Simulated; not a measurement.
**EuNi5As3: parallel and opposed starts**

A self-consistent run ends on one state, which hangs on the start. Several orders of EuNi5As3 are therefore started and their energies compared.

Calculated with an electronic-structure code; PBEsol with U = 6 eV on Eu f; plane-wave spin-polarised DFT, collinear, default PAW files, self-consistent single point.

Most raw output is cut from this account.

### 1. Starting point

Symmetry: Cmcm, No. 63, orthorhombic system. The conventional cell has a = 3.714 Å, b = 12.100 Å, c = 11.753 Å, α = 90.00°, β = 90.00°, γ = 90.00°. Nearest to Eu lie 7 As at 3.10 to 3.37 Å and 8 Ni at 3.33 to 3.40 Å. Nearest to Ni lie 4 As at 2.26 to 2.42 Å and 5 Ni at 2.47 to 2.79 Å and 2 Eu at 3.33 Å. Nearest to Ni lie 4 As at 2.42 Å and 6 Ni at 2.47 to 2.58 Å. Nearest to Ni lie 4 As at 2.37 to 2.38 Å and 5 Ni at 2.48 to 2.71 Å and 2 Eu at 3.40 Å. Nearest to As lie 7 Ni at 2.26 to 2.42 Å and 1 As at 3.10 Å and 2 Eu at 3.10 Å. Nearest to As lie 8 Ni at 2.36 to 3.25 Å and 3 Eu at 3.26 to 3.37 Å. Farther neighbours are not listed.

### 2. Start 1: ferro ++++++++++++

The first start has every moment pointing the same way.

input.yaml

```yaml
crystal:
  lattice:
    - [1.85679549, -6.0500077401, 0.0]
    - [1.85679549, 6.0500077401, 0.0]
    - [0.0, 0.0, 11.7534372902]
  atoms:
    - { symbol: Eu, position: [0.66325811, 0.33674189, 0.75], spin: 7.0 }
    - { symbol: Eu, position: [0.33674189, 0.66325811, 0.25], spin: 7.0 }
    - { symbol: Ni, position: [0.69345174, 0.30654826, 0.43347675], spin: 1.0 }
    - { symbol: Ni, position: [0.30654826, 0.69345174, 0.93347675], spin: 1.0 }
    - { symbol: Ni, position: [0.5, 0.5, 0.5], spin: 1.0 }
    - { symbol: Ni, position: [0.5, 0.5, 0.0], spin: 1.0 }
    - { symbol: Ni, position: [0.04895923, 0.95104077, 0.14445839], spin: 1.0 }
    - { symbol: Ni, position: [0.95104077, 0.04895923, 0.85554161], spin: 1.0 }
    - { symbol: Ni, position: [0.95104077, 0.04895923, 0.64445839], spin: 1.0 }
    - { symbol: Ni, position: [0.69345174, 0.30654826, 0.06652325], spin: 1.0 }
    - { symbol: Ni, position: [0.30654826, 0.69345174, 0.56652325], spin: 1.0 }
    - { symbol: Ni, position: [0.04895923, 0.95104077, 0.35554161], spin: 1.0 }
    - { symbol: As, position: [0.12108835, 0.87891165, 0.9571622] }
    - { symbol: As, position: [0.61502673, 0.38497327, 0.25] }
    - { symbol: As, position: [0.12108835, 0.87891165, 0.5428378] }
    - { symbol: As, position: [0.87891165, 0.12108835, 0.4571622] }
    - { symbol: As, position: [0.38497327, 0.61502673, 0.75] }
    - { symbol: As, position: [0.87891165, 0.12108835, 0.0428378] }
magnetization:
  spin_polarized: true
kpoints:
  mp_grid: { grid: [10, 10, 4] }
hamiltonian:
  xc: pbesol
  hubbard: { sites: [{ species: Eu, l: f, u_eff: 6.0 }] }
scf:
  occupations: { method: fermi_dirac, width: 0.1 }
  lower_state_search: "off"
checkpoint:
  write: ground.run
  compress: false
  write_wavefunctions: false
  write_every: 100000
```

Started as:

```
> dft run input.yaml --threads 32 --pin off --max-ram 143360MiB --backend cuda --events-out ev --progress --plain --runs-dir out
```

Run time: 11 s. Hardware: 1 × NVIDIA GB200 with 32 threads of Arm Neoverse V2, shared host; peak memory 2.8 GiB.

Site moment by atom:

| atom | site moment (μB) |
| --- | --- |
| Eu1 | 6.88 |
| Eu2 | 6.88 |
| Ni3 | 0.00 |
| Ni4 | 0.00 |
| Ni5 | 0.01 |
| Ni6 | 0.01 |
| Ni7 | 0.00 |
| Ni8 | 0.00 |
| Ni9 | 0.00 |
| Ni10 | 0.00 |
| Ni11 | 0.00 |
| Ni12 | 0.00 |
| As13 | -0.01 |
| As14 | -0.01 |
| As15 | -0.01 |
| As16 | -0.01 |
| As17 | -0.01 |
| As18 | -0.01 |

The run ends ferromagnetic, with moments up to 6.88 μB; some typed moments fell under 0.15 μB.

### 3. Start 2: antiferro +−−+−+−−−+++

Now an order with opposed moments, at the same cutoff and smearing.

Edit input.yaml of step 2 so:

```diff
@@ -7,10 +7,10 @@
     - { symbol: Eu, position: [0.66325811, 0.33674189, 0.75], spin: 7.0 }
-    - { symbol: Eu, position: [0.33674189, 0.66325811, 0.25], spin: 7.0 }
-    - { symbol: Ni, position: [0.69345174, 0.30654826, 0.43347675], spin: 1.0 }
+    - { symbol: Eu, position: [0.33674189, 0.66325811, 0.25], spin: -7.0 }
+    - { symbol: Ni, position: [0.69345174, 0.30654826, 0.43347675], spin: -1.0 }
     - { symbol: Ni, position: [0.30654826, 0.69345174, 0.93347675], spin: 1.0 }
-    - { symbol: Ni, position: [0.5, 0.5, 0.5], spin: 1.0 }
+    - { symbol: Ni, position: [0.5, 0.5, 0.5], spin: -1.0 }
     - { symbol: Ni, position: [0.5, 0.5, 0.0], spin: 1.0 }
-    - { symbol: Ni, position: [0.04895923, 0.95104077, 0.14445839], spin: 1.0 }
-    - { symbol: Ni, position: [0.95104077, 0.04895923, 0.85554161], spin: 1.0 }
-    - { symbol: Ni, position: [0.95104077, 0.04895923, 0.64445839], spin: 1.0 }
+    - { symbol: Ni, position: [0.04895923, 0.95104077, 0.14445839], spin: -1.0 }
+    - { symbol: Ni, position: [0.95104077, 0.04895923, 0.85554161], spin: -1.0 }
+    - { symbol: Ni, position: [0.95104077, 0.04895923, 0.64445839], spin: -1.0 }
     - { symbol: Ni, position: [0.69345174, 0.30654826, 0.06652325], spin: 1.0 }
```

Run time: 18 s. Hardware: 1 × NVIDIA GB200 with 32 threads; peak memory 3.2 GiB.

Site moment by atom:

| atom | site moment (μB) |
| --- | --- |
| Eu1 | 6.88 |
| Eu2 | -6.88 |
| Ni3 | 0.01 |
| Ni4 | -0.01 |
| Ni5 | 0.00 |
| Ni6 | 0.00 |
| Ni7 | 0.01 |
| Ni8 | -0.01 |
| Ni9 | -0.01 |
| Ni10 | 0.01 |
| Ni11 | -0.01 |
| Ni12 | 0.01 |
| As13 | -0.01 |
| As14 | 0.01 |
| As15 | -0.01 |
| As16 | 0.01 |
| As17 | -0.01 |
| As18 | 0.01 |

The run ends antiferromagnetic, with moments up to 6.88 μB; some typed moments fell under 0.15 μB.

### 4. Order 3, typed as antiferro +−+−++−+−−−+

A self-consistent run from these starting moments shows which magnetic state they lead to.

Edit input.yaml of step 3 so:

```diff
@@ -8,11 +8,11 @@
     - { symbol: Eu, position: [0.33674189, 0.66325811, 0.25], spin: -7.0 }
-    - { symbol: Ni, position: [0.69345174, 0.30654826, 0.43347675], spin: -1.0 }
-    - { symbol: Ni, position: [0.30654826, 0.69345174, 0.93347675], spin: 1.0 }
-    - { symbol: Ni, position: [0.5, 0.5, 0.5], spin: -1.0 }
+    - { symbol: Ni, position: [0.69345174, 0.30654826, 0.43347675], spin: 1.0 }
+    - { symbol: Ni, position: [0.30654826, 0.69345174, 0.93347675], spin: -1.0 }
+    - { symbol: Ni, position: [0.5, 0.5, 0.5], spin: 1.0 }
     - { symbol: Ni, position: [0.5, 0.5, 0.0], spin: 1.0 }
     - { symbol: Ni, position: [0.04895923, 0.95104077, 0.14445839], spin: -1.0 }
-    - { symbol: Ni, position: [0.95104077, 0.04895923, 0.85554161], spin: -1.0 }
+    - { symbol: Ni, position: [0.95104077, 0.04895923, 0.85554161], spin: 1.0 }
     - { symbol: Ni, position: [0.95104077, 0.04895923, 0.64445839], spin: -1.0 }
-    - { symbol: Ni, position: [0.69345174, 0.30654826, 0.06652325], spin: 1.0 }
-    - { symbol: Ni, position: [0.30654826, 0.69345174, 0.56652325], spin: 1.0 }
+    - { symbol: Ni, position: [0.69345174, 0.30654826, 0.06652325], spin: -1.0 }
+    - { symbol: Ni, position: [0.30654826, 0.69345174, 0.56652325], spin: -1.0 }
     - { symbol: Ni, position: [0.04895923, 0.95104077, 0.35554161], spin: 1.0 }
```

The job ended after 17 s (1 × NVIDIA GB200 with 32 threads; peak memory 3.2 GiB; 4.1 min of CPU time).

Site moment by atom:

(Unchanged from step 3.)

The run ends antiferromagnetic, with moments up to 6.88 μB; some typed moments fell under 0.15 μB.

### 5. Start 4: antiferro +−+−+++−+−−−

The density is converged from the given moments; the state reached depends on that start.

Edit input.yaml of step 4 so:

```diff
@@ -12,8 +12,8 @@
     - { symbol: Ni, position: [0.5, 0.5, 0.0], spin: 1.0 }
-    - { symbol: Ni, position: [0.04895923, 0.95104077, 0.14445839], spin: -1.0 }
-    - { symbol: Ni, position: [0.95104077, 0.04895923, 0.85554161], spin: 1.0 }
-    - { symbol: Ni, position: [0.95104077, 0.04895923, 0.64445839], spin: -1.0 }
+    - { symbol: Ni, position: [0.04895923, 0.95104077, 0.14445839], spin: 1.0 }
+    - { symbol: Ni, position: [0.95104077, 0.04895923, 0.85554161], spin: -1.0 }
+    - { symbol: Ni, position: [0.95104077, 0.04895923, 0.64445839], spin: 1.0 }
     - { symbol: Ni, position: [0.69345174, 0.30654826, 0.06652325], spin: -1.0 }
     - { symbol: Ni, position: [0.30654826, 0.69345174, 0.56652325], spin: -1.0 }
-    - { symbol: Ni, position: [0.04895923, 0.95104077, 0.35554161], spin: 1.0 }
+    - { symbol: Ni, position: [0.04895923, 0.95104077, 0.35554161], spin: -1.0 }
     - { symbol: As, position: [0.12108835, 0.87891165, 0.9571622] }
```

The job ended after 22 s (1 × NVIDIA GB200 with 32 threads; peak memory 3.3 GiB).

The run ends antiferromagnetic, with moments up to 6.88 μB; some typed moments fell under 0.15 μB.

### 6. Run 5 (antiferro +−++−−++−−−+)

Edit input.yaml of step 5 so:

```diff
@@ -9,11 +9,11 @@
     - { symbol: Ni, position: [0.69345174, 0.30654826, 0.43347675], spin: 1.0 }
-    - { symbol: Ni, position: [0.30654826, 0.69345174, 0.93347675], spin: -1.0 }
-    - { symbol: Ni, position: [0.5, 0.5, 0.5], spin: 1.0 }
-    - { symbol: Ni, position: [0.5, 0.5, 0.0], spin: 1.0 }
+    - { symbol: Ni, position: [0.30654826, 0.69345174, 0.93347675], spin: 1.0 }
+    - { symbol: Ni, position: [0.5, 0.5, 0.5], spin: -1.0 }
+    - { symbol: Ni, position: [0.5, 0.5, 0.0], spin: -1.0 }
     - { symbol: Ni, position: [0.04895923, 0.95104077, 0.14445839], spin: 1.0 }
-    - { symbol: Ni, position: [0.95104077, 0.04895923, 0.85554161], spin: -1.0 }
-    - { symbol: Ni, position: [0.95104077, 0.04895923, 0.64445839], spin: 1.0 }
+    - { symbol: Ni, position: [0.95104077, 0.04895923, 0.85554161], spin: 1.0 }
+    - { symbol: Ni, position: [0.95104077, 0.04895923, 0.64445839], spin: -1.0 }
     - { symbol: Ni, position: [0.69345174, 0.30654826, 0.06652325], spin: -1.0 }
     - { symbol: Ni, position: [0.30654826, 0.69345174, 0.56652325], spin: -1.0 }
-    - { symbol: Ni, position: [0.04895923, 0.95104077, 0.35554161], spin: -1.0 }
+    - { symbol: Ni, position: [0.04895923, 0.95104077, 0.35554161], spin: 1.0 }
     - { symbol: As, position: [0.12108835, 0.87891165, 0.9571622] }
```

Run time: 15 s. Hardware: 1 × NVIDIA GB200 with 32 threads; peak memory 3.3 GiB; 4.1 min of CPU time.

The run ends antiferromagnetic, with moments up to 6.88 μB; some typed moments fell under 0.15 μB.

### 7. Ranking

Lowest of the starts tried; no proof of the ground state; magnetic atoms are those with over 0.25 μB in the lowest state with moments; «order kept» is no where a typed moment turned over or fell under 0.15 μB. Ranking, by row:

| typed order | final state | order kept | energy over the lowest (meV an atom) | energy (meV a magnetic atom) | largest moment (μB) | net moment (μB a cell) | atoms |
| --- | --- | --- | --- | --- | --- | --- | --- |
| antiferro +-+-++-+---+ | antiferromagnetic | no | 0 | 0 | 6.877 | 0 | 18 |
| antiferro +-+-+++-+--- | antiferromagnetic | no | 0 | 0 | 6.877 | 0 | 18 |
| antiferro +--+-+---+++ | antiferromagnetic | no | 0 | 0 | 6.877 | 0 | 18 |
| antiferro +-++--++---+ | antiferromagnetic | no | 0 | 0 | 6.877 | 0 | 18 |
| ferro ++++++++++++ | ferromagnetic | no | 0.046 | 0.411 | 6.877 | 14.12 | 18 |

### 8. What came out

| Item | Value |
| --- | --- |
| lowest state found | antiferromagnetic (typed antiferro +−+−++−+−−−+) |
| largest site moment in that state | 6.88 μB |
| net moment a cell in that state | 0 μB |
| next state | ferromagnetic, 0.411 meV a magnetic atom higher |

What this shows: Of the runs that finished, the antiferromagnetic state from the start «antiferro +−+−++−+−−−+» lies lowest, with moments up to 6.88 μB, 0.41 meV a magnetic atom below the next, a ferromagnetic state. The two lowest states lie so close that the mesh, the functional or spin–orbit coupling could swap them. These are free energies at a smearing of 0.1 eV; extrapolated to zero width the step to the next state is 0.172 meV a magnetic atom.

**Limits.** Only free energies at a smearing of 0.1 eV are compared; with states at the Fermi level the differences shift at zero width. Only 2 distinct end states were reached, which is no proof of the ground state: further patterns and wavevectors are not in the ranking. The cell is a computed entry of a database, at its computed volume; whether it is the phase that this substance takes at low temperature was not checked, so the results belong to this structure alone. The program's own search for lower states was off in the run that this rests on. The 4f shell is half filled, so it carries no orbital moment to first order.

[Logs and program files are shortened in this print: banners, set-up blocks, solver, clock and traceback lines can be left out without a mark of their own.]

[Logs are printed without paths, hosts, clocks, repeated set-up lines and the standing remarks that a program may print on its own settings, such as how far it seeks lower states.]

[Hosts, paths, dates, database ids (printed as entryN), source tags and the programs' standing remarks are cut or masked in the printed files.]

[Where a cell is said to come from a database of computed structures, the database is the Materials Project.]
